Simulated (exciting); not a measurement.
Consider SnS2 (Berndtite-2T), space group P-3m1.

```xyz
3
Lattice="3.6390 0.0000 0.0000 -1.8195 3.1515 0.0000 0.0000 0.0000 5.8680" Properties=species:S:1:pos:R:3 pbc="T T T"
Sn    0.0000    0.0000    0.0000
S     1.8195    1.0505    4.4010
S     0.0000    2.1010    1.4670
```

Absorber: atom 2, with nearest neighbours 3 Sn at 2.56 Å (site symmetry 3m). Method: exciting, all-electron LAPW+lo, PBEsol, exchange and screened direct term (singlet BSE), 5×5×2 shifted k points, 25 conduction bands, |G+q| up to 3 bohr⁻¹, full RPA screening with nempty = 50, Lorentzian half width 0.45 eV.

The database entry behind the starting cell differs from later determinations by our own check (c about 0.5 % short), so it need not match the best structure at ambient conditions.

Predict the S K near-edge structure at this level.

Bound core exciton? Undecided on this mesh: the first bright state (over 5 % of the brightest) lies at -0.49 eV from the Kohn–Sham onset. Maxima (height): -0.3 eV (1.00), 3.3 eV (0.79), 7.9 eV (0.45) and 16.9 eV (0.28).

Energy from the Kohn–Sham onset, core level to the lowest empty state found on the meshes used; Im ε in relative units:

| E (eV) | Im ε |
| --- | --- |
| -4.5 | 0.02 |
| -4.0 | 0.03 |
| -3.5 | 0.03 |
| -3.0 | 0.05 |
| -2.5 | 0.06 |
| -2.0 | 0.10 |
| -1.5 | 0.17 |
| -1.0 | 0.38 |
| -0.5 | 0.90 |
| 0.0 | 0.90 |
| 0.5 | 0.71 |
| 1.0 | 0.45 |
| 1.5 | 0.29 |
| 2.0 | 0.32 |
| 2.5 | 0.50 |
| 3.0 | 0.68 |
| 3.5 | 0.78 |
| 4.0 | 0.68 |
| 4.5 | 0.56 |
| 5.0 | 0.42 |
| 5.5 | 0.30 |
| 6.0 | 0.22 |
| 6.5 | 0.24 |
| 7.0 | 0.32 |
| 7.5 | 0.40 |
| 8.0 | 0.45 |
| 8.5 | 0.37 |
| 9.0 | 0.32 |
| 9.5 | 0.29 |
| 10.0 | 0.25 |
| 10.5 | 0.23 |
| 11.0 | 0.22 |
| 11.5 | 0.23 |
| 12.0 | 0.23 |
| 12.5 | 0.22 |
| 13.0 | 0.20 |
| 13.5 | 0.22 |
| 14.0 | 0.25 |
| 14.5 | 0.27 |
| 15.0 | 0.26 |
| 15.5 | 0.26 |
| 16.0 | 0.27 |
| 16.5 | 0.27 |
| 17.0 | 0.28 |
| 17.5 | 0.26 |
| 18.0 | 0.25 |
| 18.5 | 0.22 |
| 19.0 | 0.21 |

Binding energies aren't converged on 50 k points, and fine structure above the first lines is partly noise of the mesh. Exchange and the short-range direct term aren't converged in the kernel cutoff. The zero comes from the shifted mesh, which comes near the band minimum without meeting it. The Kohn–Sham onset, 2396 eV, is no photon energy (tabulated edge of the element: 2472 eV): the scale needs a rigid shift. No quasiparticle correction widens the gap or stretches the bands. Vibrations and energy-dependent lifetimes are left out. The structure is a published determination, not relaxed.

Wall times in the study that this comes from, which may hold more runs than are used here (exciting, PBEsol, LAPW, SnS2, 3 atoms, k-mesh 5×5×2), all on 2 MPI ranks of Arm Neoverse V1, shared host:

| run | empty bands | runs | wall time |
| --- | --- | --- | --- |
| SCF | – | 2 | 24 to 28 s each |
| core-level BSE | 25 | 1 | 14 min |

Each time is that of one step. Some steps read the files of earlier runs, which need not all be listed here.

[Banner, clock and machine lines of the logs are left out without a mark of their own.]

[Logs are printed without paths, hosts, clocks, repeated set-up lines and the standing remarks that a program may print on its own settings, such as how far it seeks lower states.]

[Hosts, paths, dates, database ids (printed as entryN), source tags and the programs' standing remarks are cut or masked in the printed files.]
